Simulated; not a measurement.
# ZrO2 (Cubic zirconia, Fm-3m): the dielectric response against the k mesh

Aim: how dense a k mesh do ε∞ and the zone-centre modes of ZrO2 (Cubic zirconia, Fm-3m) need?

Calculated with an electronic-structure code; DFT LDA, scalar-relativistic, plane waves, PAW; PAW set soft_1.

The database entry behind the starting cell differs from later determinations by our own check (about 0.5 % short), so it need not match the best structure at ambient conditions.

### Step 1. Set-up

The structure is cubic, space group Fm-3m (No. 225). Conventional cell: a = 5.070 Å, b = 5.070 Å, c = 5.070 Å, α = 90.00°, β = 90.00°, γ = 90.00°. Nearest to O lie 4 Zr at 2.20 Å. Zr has 8 O at 2.20 Å nearest. Farther neighbours and most contacts between anions are not listed.

### Step 2. Bringing the structure to rest

The cell and atoms are relaxed, since residual forces and stress would shift the frequencies.

Contents of input.yaml:

```yaml
crystal:
  lattice:
    - [0.0, 2.535, 2.535]
    - [2.535, 0.0, 2.535]
    - [2.535, 2.535, 0.0]
  atoms:
    - { symbol: O, position: [0.25, 0.25, 0.25] }
    - { symbol: O, position: [0.75, 0.75, 0.75] }
    - { symbol: Zr, position: [0.0, 0.0, 0.0] }
kpoints:
  mp_grid: { grid: [8, 8, 8] }
hamiltonian:
  xc: lda
  pseudopotentials: { kind: paw, paw: { folder: soft_1 }, xc_functional: pbe }
scf:
  occupations: { method: gaussian, width: 0.02 }
output:
  forces: true
  stress: true
  eigenvalues: true
  write_density: true
  write_potential: true
  elf: true
  volumetric_format: npy
relax:
  adjacent_minimum: "off"
  f_tol: 0.005
  max_steps: 80
  cell: { stress_tol: 0.05 }
```

On the command line:

```console
> dft run input.yaml --threads 4 --pin off --max-ram 10240MiB --backend cpu --events-out ev --progress --plain --runs-dir out
```

Numbers of over 12 decimals in the logs are rounded to 6 here.

Output:

```text
Engine: dft, x86_64-unknown-linux-gnu
Pseudopotentials: kind: paw
Pseudopotential: O, paw, valence charge 6, recommended cutoff 420 eV (normal), soft_1/O.paw
Pseudopotential: Zr, paw, valence charge 12, recommended cutoff 420 eV (normal), soft_1/Zr.paw
Functional definition: SPW92
  exchange = slater_x
  correlation = pw_c
Crystal: 3 atoms, lattice volume = 32.581 Å³
Basis set: ecut = 420 eV, 609 PW (Γ)
Bands: 16, of which v1, the nominal top of the filled ones, is band 12 counted from 1 (11 counted from 0)
Symmetry: 48 space group operations
Space group: Fm-3m (ITA 225), of the structure as read, at distance tolerance 3.2e-5 Å
k-points: 29 of 512
Non-local potential: O, projectors of the file, l = 0: 2, l = 1: 2, l = 2: 1
Non-local potential: Zr, projectors of the file, l = 0: 3, l = 1: 2, l = 2: 2, l = 3: 1
PAW form: soft (Blöchl's): semilocal exchange-correlation on the pseudo side does not see the compensation charge
PAW frozen core: O, regenerated for the run's functional, and the local potential with it (the file was generated under x = pbe(κ = 0.804, μ = 0.219515), c = pbe(β = 0.066725))
PAW frozen core: Zr, regenerated for the run's functional, and the local potential with it (the file was generated under x = pbe(κ = 0.804, μ = 0.219515), c = pbe(β = 0.066725))
PAW one-centre angular grid: O, 110 points (default); XC on 64 Gauss nodes
PAW one-centre angular grid: Zr, 590 points (default); XC on 64 Gauss nodes
Initial density: superposition of atomic densities (chi_scale 0.1, normalization cell, long waves kept (reshape's long-wave potential 0.00 eV rms))
Initial wavefunctions: pseudopotential atomic-orbital guess
Functional: x = slater, c = lda
SCF iter   1: F=—  HF=-5193.707899 eV  |F-HF|=—  |Δ(HF+E_count)|=         —  Δρ=5.36e-2  dr2=8.55e-1  ethr=3.10e-3  ⟨swp⟩=6.0  Hψ=2263  notcnv=0
preconditioner: auto → none  [insulator: Δε(μ)=3.636 eV  Ē_g=17.399 eV  σ=0.020 eV  W_gap=1.00  n_scr=14 (ndim 8)  ℏωp=30.5 eV  f_vac=0.000  D(μ)=0.00/eV (n_scr^D=0)  ε∞_Penn≈4.1]
SCF iter   2: F=—  HF=-5193.558565 eV  |F-HF|=—  |Δ(HF+E_count)|=   1.49e-1  Δρ=2.35e-2  dr2=1.11e-1  ethr=3.10e-3  ⟨swp⟩=2.2  Hψ=846  notcnv=0
SCF iter   3: F=—  HF=-5193.561491 eV  |F-HF|=—  |Δ(HF+E_count)|=   2.93e-3  Δρ=4.75e-3  dr2=7.11e-3  ethr=4.64e-4  ⟨swp⟩=2.0  Hψ=580  notcnv=0
SCF iter   4: F=—  HF=-5193.561434 eV  |F-HF|=—  |Δ(HF+E_count)|=   5.72e-5  Δρ=5.26e-4  dr2=3.10e-5  ethr=2.96e-5  ⟨swp⟩=2.0  Hψ=738  notcnv=0
SCF iter   5: F=—  HF=-5193.561464 eV  |F-HF|=—  |Δ(HF+E_count)|=   2.99e-5  Δρ=1.22e-4  dr2=1.28e-6  ethr=1.29e-7  ⟨swp⟩=2.4  Hψ=738  notcnv=0
SCF iter   6: F=-5193.561464 eV  HF=-5193.561464 eV  |F-HF|=1.82e-8  |Δ(HF+E_count)|=   3.75e-7  Δρ=1.00e-5  dr2=2.40e-8  ethr=4.17e-10  ⟨swp⟩=9.6  Hψ=3523  notcnv=0
SCF 1 converged in 6 iterations: F = -5193.561464 eV  dr2 = 2.40e-8
  greatest PAW one-centre occupation: 0.994 electrons in one spin orbital (limit 2), on the Zr atom at site 2 (counted from 0), in its partial waves of l = 0
relax step   1: F+E_penalty+E_count = -5193.56146431 eV  Δ(F+E_penalty+E_count) = +0.000e0 eV  max|allowed force component| = 3.469e-18 eV/Å  Δτ_max = 0.0000 Å  P = -6.628 GPa  Ω = 32.581 Å³  (6 SCF iters, dr2 threshold 1.00e-7 eV, accepted)
Crystal: 3 atoms, lattice volume = 31.612 Å³
Initial density: handed on by an earlier stage of this run
Initial wavefunctions: those handed on with the density
iter 1 solved again at ethr=2.95e-5 eV; its pass at ethr=3.10e-3 eV (dr2=7.08e-3 eV) is discarded
SCF iter   1: F=—  HF=-5193.584152 eV  |F-HF|=—  |Δ(HF+E_count)|=         —  Δρ=5.54e-3  dr2=7.55e-3  ethr=2.95e-5  ⟨swp⟩=1.0  Hψ=2972  notcnv=0
preconditioner: auto → none  [insulator: Δε(μ)=3.409 eV  Ē_g=17.456 eV  σ=0.020 eV  W_gap=1.00  n_scr=14 (ndim 8)  ℏωp=31.0 eV  f_vac=0.015  D(μ)=0.00/eV (n_scr^D=0)  ε∞_Penn≈4.1]
SCF iter   2: F=—  HF=-5193.582634 eV  |F-HF|=—  |Δ(HF+E_count)|=   1.52e-3  Δρ=3.17e-3  dr2=2.77e-3  ethr=2.95e-5  ⟨swp⟩=2.0  Hψ=811  notcnv=0
SCF iter   3: F=—  HF=-5193.581953 eV  |F-HF|=—  |Δ(HF+E_count)|=   6.81e-4  Δρ=7.44e-4  dr2=1.65e-4  ethr=1.15e-5  ⟨swp⟩=2.0  Hψ=765  notcnv=0
SCF iter   4: F=—  HF=-5193.581925 eV  |F-HF|=—  |Δ(HF+E_count)|=   2.85e-5  Δρ=1.90e-4  dr2=8.61e-6  ethr=6.87e-7  ⟨swp⟩=2.2  Hψ=708  notcnv=0
SCF iter   5: F=-5193.581925 eV  HF=-5193.581925 eV  |F-HF|=1.95e-8  |Δ(HF+E_count)|=   4.32e-7  Δρ=1.94e-5  dr2=5.57e-8  ethr=1.25e-9  ⟨swp⟩=6.8  Hψ=3104  notcnv=0
the search or the solves at the SCF's close seem to have found levels that the self-consistency loop had missed (the run counts 1). By its estimate they hold under 1e-12 electrons; where the run keeps them, the occupations were computed again with them
SCF 2 converged in 5 iterations: F = -5193.581925 eV  dr2 = 5.57e-8
relax step   2: F+E_penalty+E_count = -5193.58192533 eV  Δ(F+E_penalty+E_count) = -2.046e-2 eV  max|allowed force component| = 3.469e-18 eV/Å  Δτ_max = 0.0000 Å  P = +1.365 GPa  Ω = 31.612 Å³  energy of the carried Pulay correction = +3.936e-3 eV  (5 SCF iters, dr2 threshold 3.00e-7 eV, accepted)
Crystal: 3 atoms, lattice volume = 31.773 Å³
iter 1 solved again at ethr=1.16e-6 eV; its pass at ethr=3.10e-3 eV (dr2=2.78e-4 eV) is discarded
SCF iter   1: F=—  HF=-5193.581987 eV  |F-HF|=—  |Δ(HF+E_count)|=         —  Δρ=9.62e-4  dr2=2.26e-4  ethr=1.16e-6  ⟨swp⟩=2.0  Hψ=2626  notcnv=0
preconditioner: auto → none  [insulator: Δε(μ)=3.340 eV  Ē_g=17.397 eV  σ=0.020 eV  W_gap=1.00  n_scr=14 (ndim 8)  ℏωp=30.9 eV  f_vac=0.018  D(μ)=0.00/eV (n_scr^D=0)  ε∞_Penn≈4.2]
SCF iter   2: F=—  HF=-5193.581941 eV  |F-HF|=—  |Δ(HF+E_count)|=   4.58e-5  Δρ=5.50e-4  dr2=8.42e-5  ethr=9.43e-7  ⟨swp⟩=2.0  Hψ=695  notcnv=0
SCF iter   3: F=—  HF=-5193.581921 eV  |F-HF|=—  |Δ(HF+E_count)|=   2.09e-5  Δρ=1.25e-4  dr2=4.77e-6  ethr=3.51e-7  ⟨swp⟩=2.0  Hψ=648  notcnv=0
SCF iter   4: F=-5193.581920 eV  HF=-5193.581920 eV  |F-HF|=2.83e-8  |Δ(HF+E_count)|=   1.02e-6  Δρ=3.04e-5  dr2=2.18e-7  ethr=1.25e-9  ⟨swp⟩=6.8  Hψ=3111  notcnv=0
the search or the solves at the SCF's close seem to have found levels that the self-consistency loop had missed (the run counts 1). By its estimate they hold under 1e-12 electrons; where the run keeps them, the occupations were computed again with them
SCF 3 converged in 4 iterations: F = -5193.581920 eV  dr2 = 2.18e-7
relax step   3: F+E_penalty+E_count = -5193.58191955 eV  Δ(F+E_penalty+E_count) = +5.783e-6 eV  max|allowed force component| = 7.324e-18 eV/Å  Δτ_max = 0.0000 Å  P = -0.051 GPa  Ω = 31.773 Å³  energy of the carried Pulay correction = +3.272e-3 eV  (4 SCF iters, dr2 threshold 3.00e-7 eV, accepted)
[...]
relax step   4: F+E_penalty+E_count = -5193.58194445 eV  Δ(F+E_penalty+E_count) = -2.490e-5 eV  max|allowed force component| = 6.939e-18 eV/Å  Δτ_max = 0.0000 Å  P = -0.001 GPa  Ω = 31.768 Å³  energy of the carried Pulay correction = +3.296e-3 eV  (4 SCF iters, dr2 threshold 6.47e-9 eV, accepted)
[...]
relax step   5: F+E_penalty+E_count = -5193.57927599 eV  Δ(F+E_penalty+E_count) = +2.668e-3 eV  max|allowed force component| = 7.517e-18 eV/Å  Δτ_max = 0.0000 Å  P = -0.161 GPa  Ω = 31.768 Å³  stress off target by 1.61e-1 GPa  SCF on the basis re-selected at this cell (its energy is not comparable with the rows above)  (6 SCF iters)
[...]
relax step   6: F+E_penalty+E_count = -5193.57935974 eV  Δ(F+E_penalty+E_count) = -8.375e-5 eV  max|allowed force component| = 7.710e-18 eV/Å  Δτ_max = 0.0000 Å  P = -0.002 GPa  Ω = 31.749 Å³  energy of the carried Pulay correction = +7.435e-5 eV  (4 SCF iters, dr2 threshold 6.49e-8 eV, accepted)
iter 1 solved again at ethr=3.03e-8 eV; its pass at ethr=3.10e-3 eV (dr2=7.27e-6 eV) is discarded
SCF iter   1: F=—  HF=-5193.579281 eV  |F-HF|=—  |Δ(HF+E_count)|=         —  Δρ=6.32e-6  dr2=3.85e-9  ethr=3.03e-8  ⟨swp⟩=3.3  Hψ=3886  notcnv=0
preconditioner: auto → none  [insulator: Δε(μ)=3.351 eV  Ē_g=17.406 eV  σ=0.020 eV  W_gap=1.00  n_scr=14 (ndim 8)  ℏωp=30.9 eV  f_vac=0.016  D(μ)=0.00/eV (n_scr^D=0)  ε∞_Penn≈4.2]
SCF iter   2: F=—  HF=-5193.579282 eV  |F-HF|=—  |Δ(HF+E_count)|=   9.09e-7  Δρ=2.83e-6  dr2=1.02e-9  ethr=1.60e-11  ⟨swp⟩=2.2  Hψ=816  notcnv=0
SCF iter   3: F=—  HF=-5193.579282 eV  |F-HF|=—  |Δ(HF+E_count)|=  8.73e-11  Δρ=1.76e-6  dr2=7.35e-10  ethr=4.24e-12  ⟨swp⟩=2.0  Hψ=687  notcnv=0
SCF iter   4: F=-5193.579282 eV  HF=-5193.579282 eV  |F-HF|=5.46e-12  |Δ(HF+E_count)|=  1.87e-10  Δρ=1.55e-7  dr2=5.10e-12  ethr=1.00e-12  ⟨swp⟩=4.6  Hψ=2284  notcnv=0
SCF 7 converged in 4 iterations: F = -5193.579282 eV  dr2 = 5.10e-12
relax step   7: F+E_penalty+E_count = -5193.57928236 eV  Δ(F+E_penalty+E_count) = +7.738e-5 eV  max|allowed force component| = 3.469e-18 eV/Å  Δτ_max = 0.0000 Å  P = -0.004 GPa  Ω = 31.749 Å³  stress off target by 3.86e-3 GPa  SCF on the basis re-selected at this cell (its energy is not comparable with the rows above)  (4 SCF iters)
basis re-selected at this cell: Δ(F+E_penalty+E_count) = +7.738e-5 eV, ΔP = -0.002 GPa vs the last step (what re-selecting the basis moved, of the pressure what is left beyond the Pulay correction that the steps carried, after the strain that the cell walked since its last selection, with what the two solves' SCF thresholds leave and, on support functions, any second-order correction that the steps lacked; it is no m [...]
SCF converged after 4 iterations
Free energy (F): -5193.579282 eV
Harris-Foulkes:  -5193.579282 eV  (|F-HF|=5.46e-12)
Internal energy: -5193.579282 eV  (E = F + TS)
E sigma→0 (E₀):  -5193.579282 eV
Fermi energy:    14.034376 eV
--- Per-component energies (eV) ---
  E_band       = -54.017341
  E_kinetic    = 656.380943
  E_local      = -1086.288646  (includes V_loc(G=0)·N_el)
  E_nonlocal   = 184.507491
  E_hartree    = 372.098860
  E_xc         = -297.195298
  E_vxc        = -367.193008  (∫ρ·V_xc dr)
  E_paw        = -3161.914063  (= ΣΔE_a)
  E_vpaw       = -185.623453  (= ΣTr[D̂ρ^β])
  E_aug_tail   = 0.001576  (compensation charges beyond the density's cutoff)
  E_ewald      = -1861.734388
  E_core_change = 0.564243  (= ΣΔE_core)
  E_smearing   = -0.000000  (= −TS)
  E_closure    = 0.000000  (closes the sum)
  Σ components = -5193.579282   (vs F -5193.579282, Δ=0.00e0)
--- Forces (eV/Å), atoms counted from 1 ---
  atom   1  O      0.00000000     0.00000000    -0.00000000
  atom   2  O      0.00000000    -0.00000000    -0.00000000
  atom   3  Zr    -0.00000000     0.00000000     0.00000000
  max |Σ_I F_I| component: 6.94e-18 eV/Å
--- Stress (GPa, compression-positive) ---
       -0.003864      -0.000000      -0.000000
       -0.000000      -0.003864      -0.000000
       -0.000000      -0.000000      -0.003864
  P = ⅓ Tr σ = -0.0039 GPa (-0.039 kbar)
--- Band table (eV; the first three rows and the last of 29) ---
  k-point 0: bands = [... 8 lower, 6.8559, 11.8030, 11.8030, 11.8030, 15.7098, 15.7098, 19.0098, 22.2153]
  k-point 1: bands = [... 8 lower, 7.3149, 11.4274, 11.5001, 11.5001, 16.0287, 16.0287, 19.4762, 21.6399]
  k-point 2: bands = [... 8 lower, 8.3771, 10.6801, 10.9870, 10.9870, 16.4817, 16.4817, 19.3484, 21.4990]
  k-point 28: bands = [... 8 lower, 9.8958, 9.8958, 10.9221, 12.1445, 16.8666, 17.0417, 19.0002, 19.0002]
--- Relaxed structure (5 steps of the walk, 5 accepted, 2 SCFs on fresh bases) ---
  F+E_penalty+E_count = -5193.57928236 eV   max|allowed force component| = 3.469e-18 eV/Å   (the final SCF, on the basis selected at the relaxed cell)
  cell:  # Å, volume = 31.7490 Å³
    - [0, 2.513237, 2.513237]
    - [2.513237, 0, 2.513237]
    - [2.513237, 2.513237, 0]
  atoms:
    - { symbol: O, position: [0.25, 0.25, 0.25] }
    - { symbol: O, position: [0.75, 0.75, 0.75] }
    - { symbol: Zr, position: [0, 0, 0] }
```

Wall time 2.1 s (4 threads of AMD EPYC 7B13 (Zen 3), shared host); peak memory 0.38 GiB; 6.2 s of CPU time.

Relaxation path:

```csv
step,energy less that of the first step (eV),largest force component (eV/Å),pressure (GPa),volume (Å³)
1,0.0000,0.0000,-6.63,32.58
2,-0.0205,0.0000,1.36,31.61
3,-0.0205,0.0000,-0.05,31.77
4,-0.0205,0.0000,0.00,31.77
5*,-0.0178,0.0000,-0.16,31.77
6,-0.0179,0.0000,0.00,31.75
7*,-0.0178,0.0000,0.00,31.75
```

Relaxation steps marked * repeat the geometry before them on a plane-wave basis chosen anew for their cell, so energy and pressure can jump there.

Forces are held to the 48 operations that the run works with; a distortion that breaks them can't arise in this run.

```csv
"conventional cell, symmetrised",before,after,change
a (Å),5.070,5.026,-0.9 %
b (Å),5.070,5.026,-0.9 %
c (Å),5.070,5.026,-0.9 %
volume (Å³/atom),10.86,10.58,-2.6 %
```

Final coordinates:

```
O Zr
1.0
     0.00000    2.51324    2.51324
     2.51324    0.00000    2.51324
     2.51324    2.51324    0.00000
O Zr
2 1
Cartesian
  1.2566 1.2566 1.2566
  3.7699 3.7699 3.7699
  0.0000 0.0000 0.0000
```

Numbers from this step:

* pressure: -0.003864 GPa
* gap on the k-mesh: 3.351 eV
* volume per atom: 10.58 Å³

Valence density in the ac plane of a cell with a along [110], b along [-110] and c along [001] of the cube at fractional y = 0.000, with atoms of O and Zr within 0.2 Å of it. It is the smooth field of the valence electrons, not physical close to the nuclei.

Ten even steps from '_' (0.0 e/Å³) to '@' (7.3 e/Å³), each cell a mean:
```
++==..__________--++++==..__________--++
--::____..::..__..----::____..::..__..--
______::**##--..__________::**##--..____
______::##@@==..__________::##@@==..____
______..--==::____________..--==::______
__________..__________________..________
________________________________________
________________________________________
________..::..______________..::..______
______..**##--____________..**##--______
______::##@@==..__________::##@@==..____
....__..--==::____......__..--==::____..
==--..__....____::====--..__....____::==
++++..__________--++++++..__________--++
```
Columns run along a (7.1 Å), rows up along c (5.0 Å), edges of the conventional cell, whose origin can differ from the input's. Atoms in or near the plane, at fractional coordinates: O at (0.25, 0.25), O at (0.75, 0.25), O at (0.25, 0.75), O at (0.75, 0.75), Zr at (0.00, 0.00), Zr at (0.50, 0.00).

ELF in the ac plane of a cell with a along [110], b along [-110] and c along [001] of the cube at fractional y = 0.000, with atoms of O and Zr within 0.2 Å of it. It is the smooth field of the valence electrons, not physical close to the nuclei.

Ten even steps from '0' (0.02) to '9' (0.78), each cell a mean:
```
69624434876962443487
97369984689736998468
42499797234249979723
01697698300169769830
01599997200159999720
00367874100036787410
00012211000001221100
00134442000013444200
00489996200048999620
01698798300169879830
11597698211159769821
75489995367548999536
88547853798854785379
38721214963872121496
```
Columns run along a (7.1 Å), rows up along c (5.0 Å), edges of the conventional cell, whose origin can differ from the input's. Atoms in or near the plane, at fractional coordinates: O at (0.25, 0.25), O at (0.75, 0.25), O at (0.25, 0.75), O at (0.75, 0.75), Zr at (0.00, 0.00), Zr at (0.50, 0.00).

Electrostatic potential energy in the ac plane of a cell with a along [110], b along [-110] and c along [001] of the cube at fractional y = 0.000, with atoms of O and Zr within 0.2 Å of it. With pseudopotentials it is smooth inside the atoms' cores, unlike the true potential.

Values in eV, 8 rows by 16 columns, each cell a mean:
```
-43 -27   3  10   9   8 -15 -39 -43 -27   3  10   9   8 -15 -39
 -3   5   5 -22 -27  -5   9  -1  -3   5   5 -22 -27  -5   9  -1
 15  16  11 -13 -19   3  16  15  15  16  11 -13 -19   3  16  15
 17  17  16  15  15  16  17  17  17  17  16  15  15  16  17  17
 17  17  16  12   9  15  17  17  17  17  16  12   9  15  17  17
 13  14   8 -21 -27  -3  15  13  13  14   8 -21 -27  -3  15  13
-15  -2   6 -14 -19   0   4 -11 -15  -2   6 -14 -19   0   4 -11
-46 -33   0  13  14   8 -20 -44 -46 -33   0  13  14   8 -20 -44
```
Columns run along a (7.1 Å; values clipped at the 3rd and 97th percentile), rows up along c (5.0 Å), edges of the conventional cell, whose origin can differ from the input's. Atoms in or near the plane, at fractional coordinates: O at (0.25, 0.25), O at (0.75, 0.25), O at (0.25, 0.75), O at (0.75, 0.75), Zr at (0.00, 0.00), Zr at (0.50, 0.00).

In this step the volume went from 10.86 to 10.58 Å³/atom.

### Step 3. Tight relaxation

Phonons need small forces and stress, so the relaxation is finished with tight tolerances on 8×8×8 k points.

input.yaml, the sections that differ from step 2:

```yaml
crystal:
  lattice:
    - [0.0, 2.5132368827, 2.5132368827]
    - [2.5132368827, 0.0, 2.5132368827]
    - [2.5132368827, 2.5132368827, 0.0]
  atoms:
    - { symbol: O, position: [0.25, 0.25, 0.25] }
    - { symbol: O, position: [0.75, 0.75, 0.75] }
    - { symbol: Zr, position: [0.0, 0.0, 0.0] }
scf:
  occupations: { method: fixed }
output:
  forces: true
  stress: true
  eigenvalues: true
relax:
  adjacent_minimum: "off"
  f_tol: 0.001
  max_steps: 60
  cell: { stress_tol: 0.01 }
# kpoints, hamiltonian: as in step 2
```

Output:

```text
[...]
Crystal: 3 atoms, lattice volume = 31.749 Å³
Basis set: ecut = 420 eV, 609 PW (Γ)
Bands: 16, of which v1, the nominal top of the filled ones, is band 12 counted from 1 (11 counted from 0)
Symmetry: 48 space group operations
[...]
k-points: 29 of 512
[...]
--- Relaxed structure (1 steps of the walk, 1 accepted, 1 SCFs on fresh bases) ---
[...]
cell:  # Å, volume = 31.7490 Å³
    - [0.0, 2.5132368827, 2.5132368827]
    - [2.5132368827, 0.0, 2.5132368827]
    - [2.5132368827, 2.5132368827, 0.0]
  atoms:
    - { symbol: O, position: [0.25, 0.25, 0.25] }
    - { symbol: O, position: [0.75, 0.75, 0.75] }
    - { symbol: Zr, position: [0.0, 0.0, 0.0] }
[key lines of the parts left out:]
SCF converged after 5 iterations
Free energy (F): -5193.579282 eV
Fermi energy:    12.358905 eV
P = ⅓ Tr σ = -0.0039 GPa (-0.039 kbar)
```

It took 0.74 s on 4 threads; peak memory 0.36 GiB.

Little changed from the start: no atom moved by 0.005 Å and no cell edge by 0.1 %.

Numbers from this step:

* pressure: -0.003868 GPa

The forces vanish by symmetry and the pressure is -0.004 GPa, within the tolerances set. The cell now holds 10.58 Å³/atom.

[end of part 1 of 2]

[Logs are printed without paths, hosts, clocks, repeated set-up lines and the standing remarks that a program may print on its own settings, such as how far it seeks lower states.]

[Hosts, paths, dates, database ids (printed as entryN), source tags and the programs' standing remarks are cut or masked in the printed files.]
